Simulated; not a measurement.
# Charge state −1 of V_P in BP (F-43m), part 2 of 2

Wanted: the geometry of V_P at charge −1 in BP (F-43m), and the states that it brings. We take a cell of 54 host atoms with 1 P taken out.

Plane-wave PAW DFT, r2SCAN; relaxation and single points of a defect supercell at fixed charge in a uniform background.

So far: The starting structure; Relaxation, r2SCAN.

**3. Single point**

Level of this step: plane-wave PAW DFT, r2SCAN; single point of a charged defect supercell on the structure relaxed with r2SCAN; PAW set soft_1.

This run also reports how far each state near the gap is spread, and the spin density at the nuclei.

qm1_M2.point/input.yaml

```yaml
crystal:
  checkpoint: "../qm1_M2.relax.run"
  host: checkpoint
total_charge: -1
basis:
  ecutwfc: 500
  xc_grid: 2
hamiltonian:
  xc: r2scan
  pseudopotentials: { kind: paw, paw: { folder: soft_1 } }
kpoints:
  mp_grid: { grid: [2, 2, 2], shift: [0.5, 0.5, 0.5] }
magnetization:
  spin_polarized: true
  initial_magnetization: 2
  spin_locking: { lock_magnetization: hard }
scf:
  occupations: { method: fixed }
  max_iter: 60
output:
  forces: true
  eigenvalues: true
  charged_corrections:
    epsilon: 9.31
    static_epsilon: 9.42
    defect_position: [0.25, 0.583333, 0.583333]
  eigenstates: { localisation: true }
  populations: true
  efg: {}
  band_densities: [{ bands: [v1, v1] }, { bands: [c1, c1] }]
  write_density: true
  write_potential: true
  volumetric_format: npy
checkpoint:
  read: "../qm1_M2.relax.run"
  write: "../qm1_M2.point.run"
  compress: false
  write_wavefunctions: false
  write_every: 100000
```

On the command line:

```bash
> dft run input.yaml --threads 4 --pin off --max-ram 7536MiB --backend cpu --events-out ev --progress --plain --runs-dir out
```

Numbers of over 12 decimals in the logs are rounded to 6 here.

Output:

```text
[...]
crystal.checkpoint: the structure is that of <dir>, a `relax` run, at its step 6: its result, under r2scan at a charge of -1 e; 53 atoms read, 0 with a starting moment; crystal.structure_sha256 for this input is
[...]
Crystal: 53 atoms, lattice volume = 630.129 Å³
Basis set: ecut = 500 eV, 16049 PW (Γ), exchange–correlation on 144×144×144 points (8 copies of the dense FFT grid, shifted against one another)
Bands: 160, of which v1, the nominal top of the filled ones, is band 106 counted from 1 (105 counted from 0)
Symmetry: 1 space group operations
[...]
k-points: 4 of 8 (time reversal used)
[...]
Stability of the state it starts from, as read at its close in the collinear treatment: not read, because the mixer in use, unlike msr1, does not test its closes by its own steps (another_mixer); its run was given moments
Starting moments: Σ|m| = 2 μB on 53 of 53 sites; this step starts from the density that it was given
[...]
SCF iter   1: F=—  HF=-23975.583609 eV  |F-HF|=—  |Δ(HF+E_count)|=         —  Δρ=6.09e-7 (↑6.07e-7 ↓6.09e-7)  dr2=8.21e-9  dr2_τ=1.84e-11  dr2_m=1.65e-11  M=2.000 μB ∫|m|=3.096 μB  β_m=1.20  ethr=1.23e-11  ⟨swp⟩=3.6  Hψ=3008  notcnv=0
[...]
SCF iter   2: F=-23975.583609 eV  HF=-23975.583609 eV  |F-HF|=1.01e-9  |Δ(HF+E_count)|=  9.71e-10  Δρ=4.69e-7 (↑4.69e-7 ↓4.67e-7)  dr2=4.66e-9  dr2_τ=9.56e-12  dr2_m=3.07e-12  M=2.000 μB ∫|m|=3.096 μB  ethr=3.87e-12  ⟨swp⟩=7.8  Hψ=5647  notcnv=0
SCF 1 converged in 2 iterations: F = -23975.583609 eV  dr2 = 4.66e-9
[...]
this state was not tested for a lower state beside it, because the mixer in use, unlike msr1, does not test its closes by its own steps (another_mixer; see scf.mixing.algorithm and scf.lower_state_search)
SCF converged after 2 iterations
Magnetization: 2.0000 μB (107.0000 up, 105.0000 down)
Absolute magnetization: 3.1057 μB (∫|ρ↑−ρ↓|, with the PAW one-centre terms)
[...]
Per-site moments (μB) at R_I (Å): [(0.00218074, 0.810875), (-0.00198702, 0.810812), (0.00320344, 0.808931), [... 50 left out ...]
Free energy (F): -23975.583609 eV
[...]
Internal energy: -23975.583609 eV  (E = F + TS)
E sigma→0 (E₀):  -23975.583609 eV
Fermi energy:    10.066553 (↑ 10.093957, ↓ 8.762605) eV
[...]
--- Forces (eV/Å), atoms counted from 1 ---
  atom   1  B     -0.00026970    -0.00012948     0.00035460
  atom   2  P     -0.00051580     0.00004284     0.00062430
  [... 10 atoms left out ...]
  atom  13  P     -0.00020871     0.00031957     0.00012838
  [... 2 atoms left out ...]
  atom  16  B     -0.00058744     0.00189981     0.00052771
  [... 8 atoms left out ...]
  atom  25  P      0.00055052     0.00006039    -0.00014704
  [... 1 atom left out ...]
  atom  27  P      0.00025532    -0.00045187    -0.00020402
  atom  28  B      0.00092477    -0.00161431    -0.00041459
  [... 3 atoms left out ...]
  atom  32  B     -0.00116202    -0.00091111     0.00187397
  [... 1 atom left out ...]
  atom  34  B      0.00073042    -0.00035401     0.00004875
  [... 10 atoms left out ...]
  atom  45  P     -0.00018471    -0.00005623    -0.00068180
  [... 1 atom left out ...]
  atom  47  P      0.00047615     0.00000315    -0.00005711
  [... 3 atoms left out ...]
  atom  51  P      0.00077745     0.00013088     0.00039000
  [... 2 atoms left out ...]
  max |Σ_I F_I| component: 8.74e-3 eV/Å
--- PAW observables at the nuclei: V_zz in 10²¹ V/m², potentials from the cell's mean, atoms counted from 1 ---
  [... 24 lines on atoms farther from the defect left out ...]
  atom  13  P  V_zz =    -1.497306   η = 0.1897   by run symmetry: allowed
            electrostatic potential = -1494.841913 V   contact ρ = 16083.790069 e/Å³   contact ρ_s (e/Å³): all electrons -0.102102, valence -0.080336
  [... 4 lines on atoms farther from the defect left out ...]
  atom  16  B  V_zz =    +1.283577   η = 0.0391   by run symmetry: allowed
[...]
atom  25  P  V_zz =    -1.313808   η = 0.4025   by run symmetry: allowed
[...]
atom  27  P  V_zz =    -1.372287   η = 0.6870   by run symmetry: allowed
[...]
atom  28  B  V_zz =    +0.349865   η = 0.1720   by run symmetry: allowed
[...]
atom  32  B  V_zz =    +0.350035   η = 0.1720   by run symmetry: allowed
[...]
atom  34  B  V_zz =    +0.420111   η = 0.1493   by run symmetry: allowed
[...]
atom  45  P  V_zz =    +0.801095   η = 0.8216   by run symmetry: allowed
[...]
atom  47  P  V_zz =    -0.905454   η = 0.7062   by run symmetry: allowed
[...]
atom  51  P  V_zz =    -0.906279   η = 0.7027   by run symmetry: allowed
[...]
--- Charged-cell corrections in eV (Makov–Payne, q = -1.000 e, ε = 9.310 of the electrons, 9.420 with the ions) ---
[...]
E_corr1          = +0.260537  (monopole, q²α_M/2εL)
  F Makov-Payne    = n/a  (the rows are of the electrons' constant alone; dft place-levels tells what screens the charge)
[...]
--- Band table (eV; the first three rows and the last of 8) ---
[...]
[... further k-points left out ...]
--- Löwdin populations: 53 sites ---
  site symbol       q [e]    m [muB]
     0      B      3.6423     0.0045
     1      P      4.3177    -0.0043
  [... 10 atoms left out ...]
    12      P      4.2841    -0.0243
  [... 2 atoms left out ...]
    15      B      3.5657    -0.3928
  [... 8 atoms left out ...]
    24      P      4.2909    -0.0369
  [... 1 atom left out ...]
    26      P      4.2900    -0.0359
    27      B      3.6326     0.6923
  [... 3 atoms left out ...]
    31      B      3.6325     0.6922
  [... 1 atom left out ...]
    33      B      3.6342     0.6641
  [... 10 atoms left out ...]
    44      P      4.2969     0.0271
  [... 1 atom left out ...]
    46      P      4.2964     0.0264
  [... 3 atoms left out ...]
    50      P      4.2963     0.0265
  [... 2 atoms left out ...]
  spilling = 0.008876 (of n_electrons = 212.000000)
--- Band densities, each state counted as filled ---
  window                                       electrons  max residual (eV)  cut levels
  bands: [v1, v1]                    1.000000 + 1.000000             1.4e-5           0
  bands: [c1, c1]                    1.000000 + 1.000000             1.1e-5           0
```

Run time: 49 s. Hardware: 4 threads of Intel Xeon Platinum 8259CL at 2.50GHz (Skylake/Cascade Lake), shared host; peak memory 3 GiB; 3 min of CPU time.

States next to the filling edge at the first k-point, on the run's own zero (eigenstates.tsv). The participation number counts the atoms that a state is spread over, of 53; bands count from 0.

| spin | band | energy (eV) | occupation | participation | largest share on | share |
| --- | --- | --- | --- | --- | --- | --- |
| down | 99 | 7.559 | 1.00 | 46.1 | B26 | 0.03 |
| down | 100 | 7.567 | 1.00 | 46.4 | B44 | 0.03 |
| down | 101 | 7.662 | 1.00 | 47.8 | B44 | 0.03 |
| down | 102 | 8.102 | 1.00 | 11.0 | B16 | 0.27 |
| down | 103 | 8.398 | 1.00 | 48.4 | B9 | 0.03 |
| down | 104 | 8.456 | 1.00 | 46.7 | B28 | 0.05 |
| down | 105 | 10.560 | 0.00 | 22.9 | B16 | 0.14 |
| down | 106 | 10.715 | 0.00 | 51.2 | P17 | 0.03 |
| down | 107 | 10.731 | 0.00 | 50.7 | B34 | 0.03 |
| down | 108 | 10.915 | 0.00 | 44.8 | B16 | 0.05 |
| down | 109 | 11.034 | 0.00 | 48.2 | B34 | 0.04 |
| up | 101 | 7.552 | 1.00 | 46.0 | B34 | 0.05 |
| up | 102 | 7.612 | 1.00 | 47.4 | B34 | 0.03 |
| up | 103 | 8.302 | 1.00 | 46.0 | B9 | 0.03 |
| up | 104 | 8.360 | 1.00 | 47.5 | B9 | 0.03 |
| up | 105 | 9.709 | 1.00 | 6.4 | B34 | 0.37 |
| up | 106 | 10.094 | 1.00 | 7.6 | B28 | 0.25 |
| up | 107 | 10.657 | 0.00 | 43.5 | B16 | 0.08 |
| up | 108 | 10.758 | 0.00 | 50.4 | P17 | 0.03 |
| up | 109 | 10.813 | 0.00 | 49.2 | P29 | 0.03 |
| up | 110 | 10.952 | 0.00 | 28.0 | B16 | 0.14 |
| up | 111 | 11.068 | 0.00 | 44.2 | P23 | 0.03 |

Under r2SCAN at the first k-point of a 2×2×2 shifted mesh, the highest filled state is spin up, spread over 8 of 53 atoms, and the lowest empty one, 0.47 eV above it, is spin down, spread over 23 of 53 atoms.

Löwdin populations of the atoms near the centre, and their excess over far atoms of the same element, which can also hold differences between inequivalent host sites (the log counts sites from 0):

| atom | distance from the centre (Å) | electrons | excess |
| --- | --- | --- | --- |
| B16 | 2.04 | 3.566 | -0.074 |
| B32 | 2.10 | 3.633 | -0.007 |
| B34 | 2.10 | 3.634 | -0.006 |
| B28 | 2.12 | 3.633 | -0.007 |
| P51 | 3.17 | 4.296 | -0.021 |
| P25 | 3.17 | 4.291 | -0.027 |
| P45 | 3.18 | 4.297 | -0.021 |
| P27 | 3.18 | 4.290 | -0.028 |

The largest moments in the atoms' spheres: B28 0.26, B32 0.26, B34 0.26, B16 -0.14, B22 0.04, B30 0.04 μB.

Isotropic hyperfine couplings from the contact spin densities (Fermi contact term with core polarisation, no dipolar part), the largest:

| atom | isotope | distance from the centre (Å) | contact spin density (e/Å³) | A (MHz) |
| --- | --- | --- | --- | --- |
| B32 | 11B | 2.10 | 0.966 | 102.6 |
| B28 | 11B | 2.12 | 0.964 | 102.4 |
| B34 | 11B | 2.10 | 0.938 | 99.7 |
| B16 | 11B | 2.04 | -0.372 | -39.6 |
| P21 | 31P | 3.19 | -0.279 | -37.4 |
| P25 | 31P | 3.17 | -0.279 | -37.4 |
| P27 | 31P | 3.18 | -0.278 | -37.4 |
| P51 | 31P | 3.17 | 0.212 | 28.5 |
| P47 | 31P | 3.18 | 0.212 | 28.5 |
| P45 | 31P | 3.18 | 0.207 | 27.7 |

Spin density in the ac plane at fractional y = 0.583, through the centre, with atoms of P within 0.45 Å of it.

Ten even steps from '_' (-0.09 e/Å³) to '@' (0.15 e/Å³), each cell a mean:
```
--------------========--------------------------------
------------------------------------------------------
----------------------------------------------==------
==--------------------------------------------------==
----------======----====----------------------------==
--::::----==++++++==--====----------------------------
--....::----++**%%##==--====------==------------------
--____..::--==++%%@@##==----------====----------------
--..____::----==**##%%**==--------======------------==
----::..::------==++**++==--------======------------==
==----::------============------------==--------------
------------============------------------------------
----------==++++****++==------------------------------
----------==++**%%%%##++==----------------------------
------------==**%%@@%%**==----------==----------------
--------------==++****++==----------------------------
------------------------------------------------------
----------------------==------------------------------
--------------------========--------------------------
------------======----====--------====----------------
------------========--------------======--------------
------------==========------------======--------------
------------==========------------======--------------
------------==========--------------------------------
```
Columns run along a (9.6 Å), rows up along c (9.6 Å). Atoms in or near the plane, at fractional coordinates: P at (0.25, 0.25), P at (0.25, 0.92), P at (0.58, 0.25), P at (0.58, 0.58), P at (0.58, 0.92), P at (0.92, 0.25), P at (0.92, 0.58), P at (0.92, 0.91).

Valence density in the ac plane at fractional y = 0.583, through the centre, with atoms of P within 0.45 Å of it. It is the smooth field of the valence electrons, not physical close to the nuclei.

Ten even steps from '_' (0.04 e/Å³) to '@' (0.82 e/Å³), each cell a mean:
```
##++**##@@##++%%@@##++++##@@##++%%@@##++++##@@##++%%@@
##==--++%%##..--%%##==--++%%##..--%%##==--==%%##::::%%
**--::::==**==--++**--..::==**==--++**--..::==**==--++
##--..__..--**%%@@##--..__..--**%%@@**--..__..--**%%@@
##==..____..--##@@##==..____..--##%%##--..____..--##@@
**==::______..--****++::......::==****==::......::==**
**==::..______..--++++++==------==++**++==--------==++
**==--..________::--++**####****##****************####
##==--..__________..--++%%@@##++%%@@##++++##@@##++%%@@
##==::..____________..::++%%**..--%%##==--==####::::##
**--..__________________..==**==--****--..::--**++--++
##--..____________________..--**%%@@**--..__..--**%%@@
##==..______________________..--##%%**--..____..--**@@
**==::..__......::::::....__..::==****==::......::==**
**++==----------======----------==++**++==--------==++
********##****##****++****##****####********##****####
##++++##@@##++%%@@##++**%%@@##++%%@@##++++##@@##++%%@@
##==--++####..--%%##====++%%**..--%%##==--++%%**::--%%
**--..::--**++--++**==::::==**==--****--..::==**==--++
**--..__..--**%%@@**--..__..--**%%@@**--..__..--**%%@@
##--..____..--##%%##--..____..--**%%**--..____..--**%%
**==::..__..::==****==::......::==****==::..__..::==**
**++==----::--==++**++==--------==++**++==--::::--==++
********##****####********##****####**************####
```
Columns run along a (9.6 Å), rows up along c (9.6 Å). Atoms in or near the plane, at fractional coordinates: P at (0.25, 0.25), P at (0.25, 0.92), P at (0.58, 0.25), P at (0.58, 0.58), P at (0.58, 0.92), P at (0.92, 0.25), P at (0.92, 0.58), P at (0.92, 0.91).

Electrostatic potential energy in the ac plane at fractional y = 0.583, through the centre, with atoms of P within 0.45 Å of it. With pseudopotentials it is smooth inside the atoms' cores, unlike the true potential.

Ten even steps from '_' (-40 eV) to '@' (14 eV), each cell a mean:
```
%%##%%##++..__::**%%##%%##++..__::**####%%%%++..__::**
**%%%%%%**______::**%%%%%%++..____::**%%%%%%**..____..
==%%@@@@%%==______==%%@@@@%%==______==%%@@@@%%==______
++%%@@@@@@%%++::::++%%@@@@@@%%++::::++%%@@@@@@%%++::::
##%%@@@@@@@@%%######%%@@@@@@@@%%######%%@@@@@@@@%%##**
%%%%@@@@@@@@@@@@%%%%%%@@@@@@@@@@%%%%%%%%@@@@@@@@@@%%%%
**##%%@@@@@@@@@@%%####%%%%%%%%%%%%##**##%%%%%%%%%%%%##
**##%%@@@@@@@@@@@@%%####%%**==++####****##%%##++++####
%%%%%%@@@@@@@@@@@@@@%%%%##==____::**####%%%%++..__::++
**%%@@@@@@@@@@@@@@@@@@@@%%++______::##%%%%%%**..____..
==%%@@@@@@@@@@@@@@@@@@@@@@##--______++%%@@@@%%==______
++%%@@@@@@@@@@@@@@@@@@@@@@@@##++::--**%%@@@@@@%%++::::
##%%@@@@@@@@@@@@@@@@@@@@@@@@@@%%######%%@@@@@@@@%%####
##%%@@@@@@@@@@@@@@@@@@@@@@@@@@@@%%%%%%%%@@@@@@@@@@%%%%
**##%%%%%%%%%%@@%%##%%@@@@%%%%%%%%##**##%%%%%%%%%%%%##
****##%%**==++##%%####%%%%**==++####****##%%**==++####
####%%%%++..__::++####%%##==____::**####%%%%==..__::**
##%%%%%%**..____::**%%%%%%++______::##%%%%%%++..____..
++%%@@@@%%==______==%%@@@@##==______++%%@@@@%%==______
++%%@@@@@@%%++--::++%%@@@@@@%%++::--**%%@@@@@@##++::::
##%%@@@@@@@@%%######%%@@@@@@@@%%####%%%%@@@@@@@@%%####
%%%%@@@@@@@@@@%%%%%%%%@@@@@@@@@@%%%%%%%%@@@@@@@@@@%%%%
**##%%%%%%%%%%%%##**##%%%%%%%%%%%%##**##%%%%%%%%%%%%##
****##%%##++++####****##%%**++++####****##%%##++++##%%
```
Columns run along a (9.6 Å; values clipped at the 3rd and 97th percentile), rows up along c (9.6 Å). Atoms in or near the plane, at fractional coordinates: P at (0.25, 0.25), P at (0.25, 0.92), P at (0.58, 0.25), P at (0.58, 0.58), P at (0.58, 0.92), P at (0.92, 0.25), P at (0.92, 0.58), P at (0.92, 0.91).

From the caveats of place-levels on the r2SCAN run of this state at a 2×2×2 shifted mesh, each cut to its opening words:

- charge −1 (2 μB): it parts from the run at its places by a charge that spreads by about 1.5 Å along one vector (1.4 Å or more is wide), by its potential at epsilon 9.31, taken [...]
- charge −1 (2 μB): flagged: stability check not made

**4. Results**

```
charge                                                                 : −1
total moment                                                           : 2.00 μB, locked in the input
energy over the lowest state of this charge, uncorrected               : 0.08 eV
energy gained in the first finished relaxation of this state as set up : 1.65 eV, from the randomly displaced start
largest displacement from the ideal sites                              : 0.14 Å
atoms nearest to the centre                                            : B 2.04, B 2.10, B 2.10, B 2.12, P 3.17, P 3.17, P 3.18, P 3.18, P 3.18, P 3.18, P 3.18, P 3.19, P 3.19, P 3.20 Å
highest filled state at the first k-point                              : spin up, spread over 8 of 53 atoms
lowest empty state at the first k-point                                : 0.47 eV above it, spin down, spread over 23 of 53 atoms
largest contact hyperfine coupling                                     : 103 MHz (11B, B32)
```

What this shows: At charge −1 the cell relaxes by 1.65 eV from its start (a figure that depends in part on that start) in its first finished relaxation; after the last one (r2SCAN) atoms stand up to 0.14 Å from the ideal sites; at the first k-point the highest filled state is spread over 8 of 53 atoms and the lowest empty one lies 0.47 eV above it. place-levels (r2SCAN) holds charge −1 at 0 μB (lowest) and 2 μB (0.06 eV over the lowest), and puts (0/−1) at 1.41 eV above the valence top, with a gap of 1.41 eV. Another run of this charge, with another spin or start, lies 0.08 eV lower under r2SCAN at a 2×2×2 shifted mesh, a margin that sampling or further relaxation can turn. The energy fell by 1.654 eV from the randomly displaced start; against the sites as typed, B28 ends farthest off, by 0.14 Å, once the mean shift is taken out. Keep in mind: r2SCAN makes the gap too small and tends to spread out bound carriers.

[Logs are printed without paths, hosts, clocks, repeated set-up lines and the standing remarks that a program may print on its own settings, such as how far it seeks lower states.]

[Hosts, paths, dates, database ids (printed as entryN), source tags and the programs' standing remarks are cut or masked in the printed files.]

[A defect's name tells the site on which it was built; relaxed atoms can leave that site.]

[For some hosts the program warned that the k-mesh of the response run may be too coarse for force constants and the static dielectric constant; such warnings are not shown here.]
